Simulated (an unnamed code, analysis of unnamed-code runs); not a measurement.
# MgO (Fm-3m):V_O (F centre), energy along the line between two charge states (+1/0)

Aim: the energy curves of two charge states of V_O (F centre) in MgO (Fm-3m) along the line between their structures, and what follows for transitions and capture. Model: a cell of 216 host atoms with 1 O taken out, both states relaxed beforehand.

Method: plane-wave PAW DFT, PBEsol; two charge states of a defect supercell on the line between their minima, with what follows for optical transitions and capture, in the unnamed code.

## Step 1: Set-up

The cell holds 215 atoms: 108 Mg and 107 O. Cell: a = 12.643 Å, b = 12.643 Å, c = 12.643 Å, α = 90.0°, β = 90.0°, γ = 90.0°. It derives from MgO (space group Fm-3m). Nearest the centre at fractional (0.500, 0.500, 0.500): Mg177 at 2.12 Å, Mg108 at 2.12 Å, Mg130 at 2.13 Å, Mg107 at 2.13 Å, Mg115 at 2.13 Å, Mg106 at 2.13 Å, O181 at 2.98 Å, O204 at 2.99 Å.

Screening for the image-charge correction: ε∞ = 3.25, ε0 = 10.37, computed on the host (DFPT, PBEsol).

The cell's shortest repeat is 12.6 Å.

Found beforehand by place-levels on the two relaxed states: the level (+1/0) lies 2.58 eV above the valence top of a gap of 4.62 eV (PBEsol).

## Step 2: Charge 0 at its own minimum

This point is the zero of the line: the relaxed structure of the state that holds the electron.

File cc1.q0.l0/input.yaml:

```yaml
crystal:
  lattice:
    - [12.6432114, 0.0, 0.0]
    - [0.0, 12.6432114, 0.0]
    - [0.0, 0.0, 12.6432114]
  atoms:
    - { symbol: Mg, position: [-0.00030400845, -5.252389e-05, 0.00016164179] }
    - { symbol: Mg, position: [-0.00030465977, 0.16658321145, 0.16679853776] }
[... 37 atom lines left out ...]
    - { symbol: O, position: [0.16610579068, 0.49994859986, 0.50016110348] }
[... 47 atom lines left out ...]
    - { symbol: O, position: [0.49969464271, 0.16635761699, 0.50016053396] }
[... 15 atom lines left out ...]
    - { symbol: O, position: [0.49969496124, 0.499946698, 0.16657270852] }
    - { symbol: Mg, position: [0.33303497822, 0.33328976727, 0.33350442636] }
    - { symbol: Mg, position: [0.3315543911, 0.49994724961, 0.50016108629] }
    - { symbol: Mg, position: [0.49969548532, 0.33180288686, 0.50015962212] }
    - { symbol: Mg, position: [0.49969454557, 0.49994686826, 0.33202318563] }
    - { symbol: O, position: [0.33252788367, 0.3327796071, 0.50015927242] }
    - { symbol: O, position: [0.33252697041, 0.49994687357, 0.3329932956] }
    - { symbol: O, position: [0.49969425505, 0.33278034162, 0.33299467567] }
    - { symbol: Mg, position: [0.33303874206, 0.33329191231, 0.66681703075] }
[... 2 atom lines left out ...]
    - { symbol: Mg, position: [0.49969555145, 0.49994847898, 0.66830242762] }
[... 1 atom line left out ...]
    - { symbol: O, position: [0.33252731034, 0.49994722681, 0.66733043813] }
    - { symbol: O, position: [0.49969624062, 0.33278212513, 0.66732465681] }
    - { symbol: O, position: [0.49969803459, 0.49994698045, 0.8337540768] }
[... 8 atom lines left out ...]
    - { symbol: Mg, position: [0.33303905504, 0.66660355305, 0.33350540942] }
[... 1 atom line left out ...]
    - { symbol: Mg, position: [0.49969415847, 0.66808606346, 0.50016190489] }
[... 1 atom line left out ...]
    - { symbol: O, position: [0.33252565306, 0.66711711359, 0.50016124333] }
[... 1 atom line left out ...]
    - { symbol: O, position: [0.49969554335, 0.6671137468, 0.33299536092] }
    - { symbol: O, position: [0.49969674663, 0.83354033869, 0.5001608854] }
    - { symbol: Mg, position: [0.33303953023, 0.66660311176, 0.6668182368] }
[... 5 atom lines left out ...]
    - { symbol: O, position: [0.49969796847, 0.66711426502, 0.66732901793] }
[... 26 atom lines left out ...]
    - { symbol: Mg, position: [0.66660611186, 0.49994731423, 0.16647720936] }
[... 6 atom lines left out ...]
    - { symbol: Mg, position: [0.66635432912, 0.33328931031, 0.33350289362] }
    - { symbol: Mg, position: [0.66784420918, 0.49994838279, 0.50016308161] }
[... 1 atom line left out ...]
    - { symbol: Mg, position: [0.83338326788, 0.49994689097, 0.33325171676] }
    - { symbol: O, position: [0.6668603754, 0.33278345067, 0.500161255] }
    - { symbol: O, position: [0.66686174751, 0.49994546462, 0.33299762735] }
[... 1 atom line left out ...]
    - { symbol: O, position: [0.8332894633, 0.49994807586, 0.50016137372] }
    - { symbol: Mg, position: [0.66635236794, 0.33328922772, 0.6668206699] }
[... 4 atom lines left out ...]
    - { symbol: O, position: [0.66686191718, 0.49994764912, 0.6673251047] }
[... 10 atom lines left out ...]
    - { symbol: Mg, position: [0.66635306012, 0.66660482598, 0.33350612307] }
[... 1 atom line left out ...]
    - { symbol: Mg, position: [0.83338407909, 0.66685872967, 0.50016344416] }
[... 1 atom line left out ...]
    - { symbol: O, position: [0.66686502557, 0.66711350388, 0.50016260617] }
[... 3 atom lines left out ...]
    - { symbol: Mg, position: [0.66635462424, 0.66660592802, 0.66682171394] }
[... 6 atom lines left out ...]
    - { symbol: O, position: [0.83305173085, 0.83330233549, 0.83351889261] }
  host:
    repeats: [3, 3, 3]
    atoms:
      - { symbol: Mg, position: [0.0, 0.0, 0.0] }
      - { symbol: Mg, position: [0.0, 0.5, 0.5] }
      # ... 6 more atoms of the perfect host
basis:
  ecutwfc: 420
  xc_grid: 2
hamiltonian:
  xc: pbesol
kpoints:
  mp_grid: { grid: [1, 1, 1] }
scf:
  occupations: { method: fermi_dirac, width: 0.01 }
  max_iter: 60
output:
  forces: true
  charged_corrections:
    epsilon: 3.25
    static_epsilon: 10.37
    defect_position: [0.5, 0.5, 0.5]
  eigenvalues: true
checkpoint:
  read: "../q0.relax_smeared.run"
  write: "../cc1.q0.l0.run"
  compress: false
  write_wavefunctions: false
  write_every: 100000
```

Run with:

```
$ dft run input.yaml --threads 12 --pin off --max-ram 56524MiB --backend cuda --events-out ev --progress --plain --runs-dir out
```

The log of the run:

```text
Warning: the atoms were moved onto the symmetric positions of the space group found under crystal.symmetry.tolerance 1.0e-5 (fractional; [...]
Warning: checkpoint.read: the run can stay near the saved state's solution: 146 site(s) moved relative to the saved geometry (max |Δs| = 6.535e-6 fractional); [...]
[...]
SCF 1 converged in 6 iterations: F = -266829.018993 eV  dr2 = 6.52e-9
[...]
SCF converged after 6 iterations
[...]
```

Run time: 2.8 s. Hardware: 1 × NVIDIA GB200 with 12 threads of Arm Neoverse V2, shared host; peak memory 1.5 GiB; 4.2 s of CPU time.

## Step 3: Points between and beyond the minima

The two minima differ in many coordinates; the straight line between them reduces these to one, along which both energy curves can be drawn. Points beyond both ends test how harmonic the wells are.

Structures on the straight line R(λ) = R₀ + λ (R₁ − R₀), with the centre of mass held: λ = 0 is the minimum of charge 0, λ = 1 that of charge +1. Each run starts from a saved state.

One of them, charge +1, moment 1, at λ = -1:

The input cc1.qp1_M1.lm1/input.yaml repeats cc1.q0.l0/input.yaml but for the atoms, which stand at λ = -1, and these sections:

```yaml
total_charge: 1
magnetization:
  spin_polarized: true
  initial_magnetization: 1
  spin_locking: { lock_magnetization: hard }
output:
  forces: true
  charged_corrections:
    epsilon: 3.25
    static_epsilon: 10.37
    defect_position: [0.5, 0.5, 0.5]
checkpoint:
  read: "../qp1_M1.relax_smeared.run"
  write: "../cc1.qp1_M1.lm1.run"
  compress: false
  write_wavefunctions: false
  write_every: 100000
```

The log of the run:

```text
[...]
Warning: at least one further symmetry operation maps every atom of the structure, as the run holds it, onto an atom to within 1.24e-5 (fractional), and is not used: to satisfy it, and what else the a [...]
[...]
SCF 1 converged in 9 iterations: F = -266836.968599 eV  dr2 = 3.23e-8
[...]
SCF converged after 9 iterations
[...]
```

Run time: 5.5 s. Hardware: 1 × NVIDIA GB200 with 12 threads; peak memory 2.7 GiB.

One of them, charge 0, at λ = -1:

The input cc1.q0.lm1/input.yaml has the atoms of cc1.qp1_M1.lm1/input.yaml; these sections differ:

```yaml
checkpoint:
  read: "../q0.relax_smeared.run"
  write: "../cc1.q0.lm1.run"
  compress: false
  write_wavefunctions: false
  write_every: 100000
```

Left out against it: total_charge and magnetization.

The log of the run:

```text
[...]
SCF 1 converged in 8 iterations: F = -266828.325512 eV  dr2 = 6.01e-9
[...]
SCF converged after 8 iterations
[...]
```

Elapsed: 2.6 s, on 1 × NVIDIA GB200 with 12 threads; peak memory 1.9 GiB; 5 s of CPU time.

All points, each state counted from its own lowest energy (eV):

```csv
λ,Q (amu½ Å),"charge +1, moment 1",charge 0
-1,-1.248,2.7361,0.6935
-0.5,-0.624,1.5432,0.1691
0,0.000,0.6864,0.0000
0.25,0.312,0.3861,0.0412
0.5,0.624,0.1716,0.1604
0.75,0.936,0.0430,0.3511
1,1.248,0.0000,0.6056
1.5,1.872,0.1681,1.2724
2,2.496,0.6649,2.1045
```

The 18 points took 73 s together, 4 s each at the median.

On a common scale the upper curve is charge +1 with an electron at the conduction bottom, so its minimum is set 2.04 eV (gap less level) over that of charge 0.

## Step 4: The curves put together

Each curve is fitted by a parabola E = ½ Ω² Q² through its own minimum; ħΩ is the phonon energy of the one effective mode and S = relaxation energy / ħΩ its Huang–Rhys factor.

ΔQ = 1.248 amu½ Å, ΔR = 0.268 Å, so the mode's mass is 21.6 amu.

```csv
state,ħΩ (meV),relaxation energy (eV),S,largest miss of the parabola (meV)
"charge +1, moment 1",60.6,0.686,11.33,18.9
charge 0,54.2,0.606,11.17,146.3
```

The fit is rough: for the lower state it misses by up to 146 meV, the two points next to the minimum give ħΩ = 60 meV, and relaxation energy and ΔQ alone give 57 meV.

Move from the lower to the upper state's minimum by atom:

```csv
atom,x (Å),y (Å),z (Å),size
Mg106,-0.0860,0.0000,0.0000,0.0860
Mg107,0.0000,-0.0860,0.0000,0.0860
Mg108,0.0000,0.0000,-0.0860,0.0860
Mg130,0.0000,0.0860,0.0000,0.0860
Mg115,0.0000,0.0000,0.0860,0.0860
Mg177,0.0860,0.0000,0.0000,0.0860
O109,0.0280,0.0280,0.0000,0.0396
O117,0.0280,0.0000,-0.0280,0.0396
O111,0.0000,0.0280,0.0280,0.0396
O110,0.0280,0.0000,0.0280,0.0396
O132,0.0280,-0.0280,0.0000,0.0396
O204,-0.0280,-0.0280,0.0000,0.0396
```

## Step 5: Vertical changes of charge, corrected

In an optical transition the ions can't follow, so only the electrons screen the change of charge; place-levels corrects the end points with that in mind.

File cc1.vertical.yaml:

```yaml
host:
  run: host.point.run
states: [qp1_M1.point.run, q0.point.run]
geometry_from:
  qp1_M1.point.run: qp1_M1.relax_smeared.run
  q0.point.run: q0.relax_smeared.run
  cc1.qp1_M1.l1.run: qp1_M1.relax_smeared.run
  cc1.q0.l0.run: q0.relax_smeared.run
chemical_potentials:
  O:
    energy: -558.282649
    dataset: "<sha256 of the dataset>"
epsilon: 3.25
static_epsilon: 10.37
vertical:
  - { from: cc1.qp1_M1.l1.run, to: cc1.q0.l1.run, alignment: { sites: { defect_position: [0.5, 0.5, 0.5] } } }
  - { from: cc1.q0.l0.run, to: cc1.qp1_M1.l0.run, alignment: { sites: { defect_position: [0.5, 0.5, 0.5] } } }
```

Run with:

```
$ dft place-levels cc1.vertical.yaml -- --threads 12 --pin off --max-ram 56524MiB --backend cuda --max-vram 157GiB
```

The log of the run:

```text
[... repeated set-up lines and file paths are left out, and long positions are rounded to six places ...]
(+1/0) 2.576 eV above the valence edge, 2.041 eV under the conduction edge
formation energy of charge +1: +4.153 eV with the Fermi level at the valence edge
formation energy of charge 0: +6.729 eV with the Fermi level at the valence edge
vertical +1 to 0: -1.124 eV against the conduction edge, +3.493 eV against the valence edge
  from vertical[0].from (cc1.qp1_M1.l1.run) to vertical[0].to (cc1.q0.l1.run): correction +0.196 eV (with +0.000 eV of the moments' energy among images, +0.000 omitted), at epsilon 3.25, the first's at 10.37; [...]
  one-particle level at charge +1: +2.896 eV over the valence edge, correction -0.258 eV
  of that level: its mesh has one k-point along a cell vector, or a list of points, so that it can be tenths of an eV off: output.eigenstates.nscf_kmesh removes part of the error, and two divisions an axis in kpoints.mp_grid remove most of it
  one-particle level at charge 0: +4.189 eV over the valence edge, correction +0.650 eV
[...]
vertical 0 to +1: +3.053 eV against the conduction edge, -1.564 eV against the valence edge
  from vertical[1].from (cc1.q0.l0.run) to vertical[1].to (cc1.qp1_M1.l0.run): correction +0.441 eV (with +0.000 eV of the moments' energy among images, +0.000 omitted), at epsilon 3.25; [...]
  one-particle level at charge 0: +2.508 eV over the valence edge, correction +0.036 eV
[...]
one-particle level at charge +1: +0.789 eV over the valence edge, correction -0.918 eV
[...]
edges by pbesol, gap 4.617 eV; the host is sampled to repeats of 12.64 Å
  the defect's cells are sampled to repeats of 12.64 Å, like sampling
  charge +1: -266839.5890 eV with its correction of +0.116 eV, at epsilon 10.37, aligned at sites: -0.0401 eV, mean over 123 atomic sites at or beyond 6.32 Å from the defect at [0.5000, 0.5000, 0.5000], with +0.000000 for the charge's moments and without [...]
  charge 0: +0.000 eV for its dipole among its images, +0.000 omitted
  of states[0] (qp1_M1.point.run): how wide its charge is, is not read beside other atoms or cores, and a band state would take no correction. [...]
  of states[1] (q0.point.run): its only k-point is the zone centre, where a defect's energies can be off by tenths of an eV or mor
```

Run time: 0.99 s. Hardware: 12 threads.

Vertical changes of charge, corrected (eV). The first two columns give the cost with the electron taken from or given to that edge; the vertical level is the first column, with its sign turned where an electron leaves. One-particle levels count from the valence top, with their correction in brackets; a star marks one that the program finds not clear of the host's bands.

```csv
charges,"cost, electron at the valence top","cost, electron at the conduction bottom",correction,"one-particle level, first charge",second charge
+1 to 0,3.49,-1.12,0.20,2.90 (-0.26),4.19 (+0.65)
0 to +1,-1.56,3.05,0.44,2.51 (+0.04),0.79 (-0.92)
```

## Step 6: Orbitals for the electron–phonon coupling

The coupling needs overlaps of orbitals at neighbouring structures, which the program takes from norm-conserving runs with a tight threshold. They are made at the minimum of charge 0, the less charged state, and at four steps along the line, two short and two twice as long. The cutoff is set under the files' recommended 1143 eV to save time; its effect on the coupling is not tested here.

The input cc1.nc0/input.yaml has the atoms of cc1.q0.l0/input.yaml; these sections differ:

```yaml
crystal:
  symmetry: { detect: false }
basis:
  xc_grid: 2
  ecutwfc: 820
hamiltonian:
  xc: pbesol
  pseudopotentials: { kind: nc }
scf:
  occupations: { method: fermi_dirac, width: 0.01 }
  max_iter: 120
  lower_state_search: "off"
  n_extra_bands: 178
  convergence: { dr2_threshold: "1.0e-12 eV" }
output:
  orbitals: { bands: [v30, c30], seedname: "../cc1.nc0" }
  eigenstates: { localisation: true }
checkpoint:
  write: "../cc1.nc0.run"
  compress: false
  write_wavefunctions: true
  write_every: 100000
```

Left out against it: crystal.host.

Run with:

```
$ dft run input.yaml --threads 12 --pin off --max-ram 56524MiB --backend cuda --events-out ev --progress --plain --runs-dir out
```

The log of the run:

```text
Warning: basis.ecutwfc = 820 eV is below the records' recommended 1142.878222 eV, and the density's cutoff is lower with it unless basis.ecutrho_ratio is high enough to keep the records' density cutof [...]
[...]
Crystal: 215 atoms, lattice volume = 2021.027 Å³
Basis set: ecut = 820 eV, 107783 PW (Γ), exchange–correlation on 240×240×240 points (8 copies of the dense FFT grid, shifted against one another)
Bands: 1039, of which v1, the nominal top of the filled ones, is band 861 counted from 1 (860 counted from 0)
[...]
k-points: 1
[...]
SCF iter  13: F=—  HF=-222572.359853 eV  |F-HF|=—  |Δ(HF+E_count)|=  8.73e-11  Δρ=2.28e-8  dr2=7.41e-12  ethr=1.00e-12  ⟨swp⟩=1.0  Hψ=865  notcnv=0  defer=174
SCF iter  14: F=-222572.359853 eV  HF=-222572.359853 eV  |F-HF|=2.91e-11  |Δ(HF+E_count)|=    0.00e0  Δρ=7.06e-9  dr2=6.59e-13  ethr=1.00e-12  ⟨swp⟩=15.0  Hψ=6358  notcnv=0
Converged-ψ floor refinement (derivative, response, wavefunction or occupation consumer): ⟨swp⟩=6.0  Hψ=2931  notcnv=0
SCF 1 converged in 14 iterations: F = -222572.359853 eV  dr2 = 6.59e-13
SCF converged after 14 iterations
Free energy (F): -222572.359853 eV
[...]
Fermi energy:    11.537061 eV
[...]
```

Elapsed: 5.4 s, on 1 × NVIDIA GB200 with 12 threads; peak memory 2.6 GiB.

Levels next to the filling edge (bands from 0):

```csv
spin,band,energy (eV),occupation,spread over (atoms)
both,855,7.579,2.00,81.7
both,856,7.579,2.00,81.6
both,857,7.879,2.00,117.2
both,858,7.879,2.00,117.2
both,859,7.879,2.00,117.2
both,860,10.412,2.00,13.4
both,861,12.662,0.00,212.2
both,862,14.134,0.00,51.1
both,863,14.134,0.00,47.1
both,864,14.134,0.00,50.9
both,865,14.434,0.00,134.5
```

The displaced runs:

```csv
Q (amu½ Å),outcome,energy less the first (meV),time
-0.4334,converged,83.12,4.2 s
-0.2167,converged,20.90,3.6 s
0.2167,converged,19.18,4.1 s
0.4334,converged,76.90,4 s
```

## Step 7: The coupling

The slope of the matrix element between the defect level and the band-edge states, along the line, is the coupling that drives capture.

File cc1.yaml:

```yaml
reference: cc1.nc0.orbitals
displaced: [cc1.nc1.orbitals, cc1.nc2.orbitals, cc1.nc3.orbitals, cc1.nc4.orbitals]
states: [v8, c8]
```

Run with:

```
$ dft overlap-orbitals cc1.yaml
```

The log of the run:

```text
5 exports of 60 bands, 1 k-points, 1 spin channels
  cc1.nc1.orbitals: displacement 0.0932 Å, of one atom 0.0300 Å at most, of the centre of mass 0.0000 Å (removed); Q -0.43341 amu^1/2 Å
[...]
electron–phonon couplings W at the reference, in eV/(amu^1/2 Å), by a polynomial of degree 3 in Q (geometries fitted: 4); the fit error is an estimate, the difference from a quadratic fit; collinearity error 4.2e-8
k-point 0 (0.0000, 0.0000, 0.0000)
  state  energy (eV)  occupation  completeness       dE/dQ
  v11         7.5775      2.0000      0.979426    -0.03975
  v10         7.5775      2.0000      0.979426    -0.01616
  v9          7.5775      2.0000      0.979426    -0.01614
  v8          7.5775      2.0000      0.979426    -0.01613
  v7          7.5789      2.0000      0.985411    -0.03414
  v6          7.5789      2.0000      0.985411    -0.03413
  v5          7.5789      2.0000      0.985411    -0.03412
  v4          7.8789      2.0000      0.998522    -0.02882
  v3          7.8789      2.0000      0.998522    -0.02881
  v2          7.8789      2.0000      0.998522    -0.02881
  v1         10.4116      2.0000      0.998167     1.03071
  c1         12.6625      0.0000      0.999865     0.00450
  c2         14.1337      0.0000      0.998865     0.38544
  c3         14.1337      0.0000      0.998865     0.38553
  c4         14.1337      0.0000      0.998865     0.38559
  c5         14.4345      0.0000      0.999846    -0.03840
  c6         14.4345      0.0000      0.999846    -0.03836
  c7         14.6462      0.0000      0.999770    -0.00932
  c8         14.8402      0.0000      0.998313     0.29356
  c9         14.8402      0.0000      0.998313     0.29358
  c10        14.8403      0.0000      0.998313     0.29362
  pair         difference (eV)         |W| |W corrected|   fit error   |W| (eV per Å of the norm)  derivative coupling of corrected W (1/(amu^1/2 Å))
  c2 c8                 0.7066    0.388105      0.388911    0.003405                     1.804769             0.550436
[...]
v1 c1                 2.2509    0.205547      0.208203    0.001445                     0.955836             0.092500
[...]
largest fit error between levels: 0.003405 eV/(amu^1/2 Å)
written to cc1.orbital_overlaps
```

Elapsed: 0.62 s, on 12 threads.

W = d⟨defect|H|band⟩/dQ in eV amu⁻½ Å⁻¹, root mean square over the states named: the first spread-out states under and over the defect level, with partners within 0.06 eV, five at most; they need not be the host's band edges:

```csv
carrier,spin,defect level,edge states,|W|,|W| with the projectors' correction,fit error,slope of the defect level (same unit)
hole,both,v1,v2 v3 v4,1.3e-5,1.3e-5,1.8e-7,1.031
electron,both,v1,c1,0.206,0.208,0.0014,1.031
```

The largest couplings of the defect level to single states of the window: c1 (+2.25 eV) 0.21, c7 (+4.24 eV) 0.095, c8 (+4.43 eV) 1.3e-4, c2 (+3.72 eV) 1.2e-4, c3 (+3.72 eV) 8.0e-5.

(Continued in part 2 of 2.)

[Logs are printed without paths, hosts, clocks, repeated set-up lines and the standing remarks that a program may print on its own settings, such as how far it seeks lower states.]

[Hosts, paths, dates, database ids (printed as entryN), source tags and the programs' standing remarks are cut or masked in the printed files.]

[For some hosts the program warned that the k-mesh of the response run may be too coarse for force constants and the static dielectric constant; such warnings are not shown here.]
